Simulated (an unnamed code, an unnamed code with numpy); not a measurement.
# Cd2SeS: photoexcited carriers and the lattice, part 2 of 2

Wanted: the softening of Cd2SeS under strong photoexcitation. The cell was relaxed beforehand at this level; its volume lies 8.7 % under that of the starting entry.

unnamed code; DFT PBEsol+D3(BJ), scalar-relativistic, plane waves, PAW.

So far. Step 3 (Ground state, excited electrons 0 e/cell): At this level the gap is 0.73 eV on the k-mesh of the self-consistent run, which can miss the band edges. The relaxed cell has a = 4.165, c = 6.810 Å (conventional setting).

## (5) Self-consistent run, excited carriers

File input.yaml:

```yaml
crystal:
  lattice:
    - [4.1649993142, 0.0, 0.0]
    - [-2.0824996571, 3.6069952129, 0.0]
    - [0.0, 0.0, 6.8095140808]
  atoms:
    - { symbol: Cd, position: [0.0, 0.0, 0.4882339109] }
    - { symbol: Cd, position: [0.3333333333, 0.6666666667, 0.0109441089] }
    - { symbol: Se, position: [0.3333333333, 0.6666666667, 0.6274700687] }
    - { symbol: S, position: [0.0, 0.0, 0.1213509116] }
kpoints:
  mp_grid: { grid: [9, 9, 6] }
hamiltonian:
  xc: pbesol
  dispersion: d3bj
scf:
  occupations: { method: fermi_dirac, width: 0.05, conduction_electrons: 0.04 }
  n_extra_bands: 10
output:
  forces: true
  stress: true
  eigenvalues: true
  populations: true
```

Launch:

```bash
$ dft run input.yaml --threads 4 --pin off --max-ram 8192MiB --backend cpu --events-out ev --progress --plain --runs-dir out
```

Numbers of over 12 decimals in the logs are rounded to 6 here.

What it wrote:

```text
[...]
Crystal: 4 atoms, lattice volume = 102.300 Å³
Basis set: ecut = 420 eV, 1985 PW (Γ), exchange–correlation on 60×60×96 points (8 copies of the dense FFT grid, shifted against one another)
Bands: 42, of which v1, the nominal top of the filled ones, is band 31 counted from 1 (30 counted from 0)
Symmetry: 6 space group operations
[...]
k-points: 62 of 486 (time reversal used)
[...]
k-point 2: bands = [... 27 lower, 6.8151, 6.8151, 7.5070, 7.5070, 9.7235, 10.2238, 13.2831, 13.8006, ... 7 higher]
  k-point 61: bands = [... 27 lower, 4.7756, 5.1203, 6.2143, 6.4935, 11.5840, 11.5897, 13.1212, 13.4956, ... 7 higher]
--- Löwdin populations: 4 sites ---
  site symbol       q [e]
     0     Cd     18.7599
     1     Cd     18.7503
     2     Se     17.0292
     3      S      7.0517
  spilling = 0.006595 (of n_electrons = 62.000000)
[key lines of the parts left out:]
SCF converged after 8 iterations
Free energy (F): -22680.701796 eV
Fermi energy:    8.492268 (holes 7.589959, electrons 9.394576) eV
P = ⅓ Tr σ = 0.1418 GPa (1.418 kbar)
```

It took 6.7 s on 4 threads of Arm Neoverse V2, shared host; peak memory 0.51 GiB.

## (6) Phonons, excited electrons 0.04 e/cell

input.yaml: that of step 5 with these lines changed.

```diff
@@ -19,5 +19,5 @@
 output:
-  forces: true
-  stress: true
   eigenvalues: true
-  populations: true
+phonons:
+  method: fd
+  supercell: [1, 1, 1]
```

What it wrote:

```text
[...]
Crystal: 4 atoms, lattice volume = 102.300 Å³
Basis set: ecut = 420 eV, 1985 PW (Γ), exchange–correlation on 60×60×96 points (8 copies of the dense FFT grid, shifted against one another)
Bands: 42, of which v1, the nominal top of the filled ones, is band 31 counted from 1 (30 counted from 0)
Symmetry: 6 space group operations
k-points: 62 of 486 (time reversal used)
[...]
k-point 2: bands = [... 27 lower, 6.8151, 6.8151, 7.5071, 7.5071, 9.7235, 10.2238, 13.2832, 13.8007, ... 7 higher]
  k-point 61: bands = [... 27 lower, 4.7756, 5.1203, 6.2143, 6.4935, 11.5840, 11.5898, 13.1213, 13.4956, ... 7 higher]
[...]
ASR residual: 2.003e-4 → 0.000e0 eV/Å²; symmetrization residual: 2.866e-4 eV/Å²
[...]
largest component of a force at the reference: 4.7e-2 eV/Å
  ASR residual per site (eV/Å²): 1.29e-4 1.90e-4 1.13e-4 2.00e-4
[...]
[key lines of the parts left out:]
SCF converged after 11 iterations
Free energy (F): -22680.701796 eV
Fermi energy:    8.492319 (holes 7.589996, electrons 9.394642) eV
```

The job ended after 73 s (4 threads; peak memory 0.78 GiB).

## (7) Self-consistent run, excited carriers

input.yaml, the sections that differ from step 6:

```yaml
scf:
  occupations: { method: fermi_dirac, width: 0.05, conduction_electrons: 0.16 }
  n_extra_bands: 10
output:
  forces: true
  stress: true
  eigenvalues: true
  populations: true
# crystal, kpoints, hamiltonian: as in step 6
# phonons: removed
```

What it wrote:

```text
[...]
Crystal: 4 atoms, lattice volume = 102.300 Å³
Basis set: ecut = 420 eV, 1985 PW (Γ), exchange–correlation on 60×60×96 points (8 copies of the dense FFT grid, shifted against one another)
Bands: 42, of which v1, the nominal top of the filled ones, is band 31 counted from 1 (30 counted from 0)
Symmetry: 6 space group operations
[...]
k-points: 62 of 486 (time reversal used)
[...]
k-point 2: bands = [... 27 lower, 6.8449, 6.8449, 7.4161, 7.4161, 9.7319, 10.1812, 13.2713, 13.8065, ... 7 higher]
  k-point 61: bands = [... 27 lower, 4.8201, 5.0289, 6.2073, 6.4505, 11.5643, 11.5859, 13.0905, 13.5403, ... 7 higher]
--- Löwdin populations: 4 sites ---
  site symbol       q [e]
     0     Cd     18.7766
     1     Cd     18.7838
     2     Se     16.9912
     3      S      7.0392
  spilling = 0.006600 (of n_electrons = 62.000000)
[key lines of the parts left out:]
SCF converged after 9 iterations
Free energy (F): -22680.422145 eV
Fermi energy:    8.702951 (holes 7.345464, electrons 10.060438) eV
P = ⅓ Tr σ = 0.6250 GPa (6.250 kbar)
```

It took 7 s on 4 threads; peak memory 0.51 GiB.

The largest force, 0.14 eV/Å, shows that the atoms would still move at this level, mesh and basis.

## (8) Phonons, excited electrons 0.16 e/cell

input.yaml: that of step 7 with these lines changed.

```diff
@@ -19,5 +19,5 @@
 output:
-  forces: true
-  stress: true
   eigenvalues: true
-  populations: true
+phonons:
+  method: fd
+  supercell: [1, 1, 1]
```

What it wrote:

```text
[...]
Crystal: 4 atoms, lattice volume = 102.300 Å³
Basis set: ecut = 420 eV, 1985 PW (Γ), exchange–correlation on 60×60×96 points (8 copies of the dense FFT grid, shifted against one another)
Bands: 42, of which v1, the nominal top of the filled ones, is band 31 counted from 1 (30 counted from 0)
Symmetry: 6 space group operations
k-points: 62 of 486 (time reversal used)
[...]
k-point 2: bands = [... 27 lower, 6.8448, 6.8448, 7.4161, 7.4161, 9.7319, 10.1812, 13.2713, 13.8065, ... 7 higher]
  k-point 61: bands = [... 27 lower, 4.8200, 5.0289, 6.2073, 6.4504, 11.5643, 11.5859, 13.0904, 13.5403, ... 7 higher]
[...]
ASR residual: 7.163e-4 → 0.000e0 eV/Å²; symmetrization residual: 2.387e-4 eV/Å²
[...]
largest component of a force at the reference: 1.4e-1 eV/Å
  ASR residual per site (eV/Å²): 7.16e-4 5.63e-4 2.04e-4 2.22e-4
[...]
[key lines of the parts left out:]
SCF converged after 12 iterations
Free energy (F): -22680.422145 eV
Fermi energy:    8.702921 (holes 7.345445, electrons 10.060397) eV
```

It took 72 s on 4 threads; peak memory 0.78 GiB.

## (9) Self-consistent run, excited carriers

input.yaml, the sections that differ from step 8:

```yaml
scf:
  occupations: { method: fermi_dirac, width: 0.05, conduction_electrons: 0.4 }
  n_extra_bands: 10
output:
  forces: true
  stress: true
  eigenvalues: true
  populations: true
# crystal, kpoints, hamiltonian: as in step 8
# phonons: removed
```

What it wrote:

```text
[...]
Crystal: 4 atoms, lattice volume = 102.300 Å³
Basis set: ecut = 420 eV, 1985 PW (Γ), exchange–correlation on 60×60×96 points (8 copies of the dense FFT grid, shifted against one another)
Bands: 42, of which v1, the nominal top of the filled ones, is band 31 counted from 1 (30 counted from 0)
Symmetry: 6 space group operations
[...]
k-points: 62 of 486 (time reversal used)
[...]
k-point 2: bands = [... 27 lower, 6.8210, 6.8210, 7.3029, 7.3029, 9.7040, 10.1309, 13.2418, 13.7889, ... 7 higher]
  k-point 61: bands = [... 27 lower, 4.8227, 4.9219, 6.1619, 6.3751, 11.5234, 11.5716, 13.0385, 13.5531, ... 7 higher]
--- Löwdin populations: 4 sites ---
  site symbol       q [e]
     0     Cd     18.8167
     1     Cd     18.8341
     2     Se     16.9202
     3      S      6.9954
  spilling = 0.006993 (of n_electrons = 62.000000)
[key lines of the parts left out:]
SCF converged after 9 iterations
Free energy (F): -22679.692162 eV
Fermi energy:    8.759429 (holes 7.071804, electrons 10.447055) eV
P = ⅓ Tr σ = 1.5436 GPa (15.436 kbar)
```

Wall time 7.1 s (4 threads); peak memory 0.51 GiB.

## (10) Phonons, excited electrons 0.4 e/cell

input.yaml: that of step 9 with these lines changed.

```diff
@@ -19,5 +19,5 @@
 output:
-  forces: true
-  stress: true
   eigenvalues: true
-  populations: true
+phonons:
+  method: fd
+  supercell: [1, 1, 1]
```

What it wrote:

```text
[...]
Crystal: 4 atoms, lattice volume = 102.300 Å³
Basis set: ecut = 420 eV, 1985 PW (Γ), exchange–correlation on 60×60×96 points (8 copies of the dense FFT grid, shifted against one another)
Bands: 42, of which v1, the nominal top of the filled ones, is band 31 counted from 1 (30 counted from 0)
Symmetry: 6 space group operations
k-points: 62 of 486 (time reversal used)
[...]
k-point 2: bands = [... 27 lower, 6.8209, 6.8209, 7.3028, 7.3028, 9.7039, 10.1308, 13.2417, 13.7888, ... 7 higher]
  k-point 61: bands = [... 27 lower, 4.8226, 4.9218, 6.1618, 6.3750, 11.5233, 11.5716, 13.0383, 13.5530, ... 7 higher]
[...]
ASR residual: 1.160e-3 → 0.000e0 eV/Å²; symmetrization residual: 4.061e-4 eV/Å²
[...]
largest component of a force at the reference: 2.5e-1 eV/Å
  ASR residual per site (eV/Å²): 1.16e-3 1.27e-4 3.58e-4 8.09e-5
[...]
[key lines of the parts left out:]
SCF converged after 12 iterations
Free energy (F): -22679.692162 eV
Fermi energy:    8.759339 (holes 7.071712, electrons 10.446966) eV
```

Wall time 73 s (4 threads); peak memory 0.78 GiB.

## (11) The series

This step: DFT PBEsol+D3(BJ), scalar-relativistic, plane waves, PAW (unnamed code with numpy post-processing).

At the cell of the ground state; adiabatic phonons, no LO-TO term. Series, by row:

```
x electrons a cell held in the conduction bands (e/cell)  carriers (cm^-3)  pressure change (GPa)  gap between the band sets (eV)  Fermi level - valence top (eV)  largest force component (eV/Å)  highest Γ mode (cm⁻¹)  lowest optical Γ mode (cm⁻¹)  lowest mode off Γ (cm⁻¹)
                                                       0                 0                  0.001                          0.7254                               -                         5.00e-4                  274.7                          33.1                         -
                                                    0.04           3.91e20                  0.143                          0.7596                               -                          0.0469                  273.9                          32.9                         -
                                                    0.16           1.56e21                  0.626                          0.8258                               -                          0.1424                  270.2                          31.1                         -
                                                     0.4           3.91e21                  1.544                          0.8938                               -                          0.2468                  258.7                          25.9                         -
```

Table of frequency by x electrons a cell held in the conduction bands:

```
x electrons a cell held in the conduction bands (e/cell)  highest Γ mode (cm⁻¹)  lowest optical Γ mode (cm⁻¹)
                                                   0.000                    275                          33.1
                                                   0.040                    274                          32.9
                                                   0.160                    270                          31.1
                                                   0.400                    259                          25.9
```

## (12) What came out

| Quantity | Value |
| --- | --- |
| x electrons a cell held in the conduction bands (e/cell), first and last | 0 and 0.4 |
| carriers (cm^-3), first and last | 0 and 3.91e21 |
| pressure change (GPa), first and last | 0.001 and 1.544 |
| gap between the band sets (eV), first and last | 0.7254 and 0.8938 |
| largest force component (eV/Å), first and last | 5.00e-4 and 0.2468 |
| highest Γ mode (cm⁻¹), first and last | 274.7 and 258.7 |
| lowest optical Γ mode (cm⁻¹), first and last | 33.1 and 25.9 |

In words: With 0.4 excited electrons a cell the highest zone-centre frequency falls by 5.8 %. The highest zone-centre frequency goes from 275 to 259 cm⁻¹ at the last point. At the last point the carriers raise the mean pressure on the clamped cell by 1.5 GPa. Frequencies are ranked by size, not followed by pattern, so where modes cross a single mode can soften far more than these figures show. In the members of the series only the zone centre was solved for the phonons. The ions stay at their ground-state places. The gap column is the Kohn–Sham value and leaves out the change in screened exchange among the carriers. Electrons and holes keep separate Fermi levels, as after a light pulse and before recombination. Spin–orbit coupling is left out, which can shift and split bands of the heavier elements. In the phonons the dispersion term enters with its coefficients frozen at the resting geometry.

[Launcher and loader lines and one remark on files are left out of these logs.]

[Logs are printed without paths, hosts, clocks, repeated set-up lines and the standing remarks that a program may print on its own settings, such as how far it seeks lower states.]

[Hosts, paths, dates, database ids (printed as entryN), source tags and the programs' standing remarks are cut or masked in the printed files.]
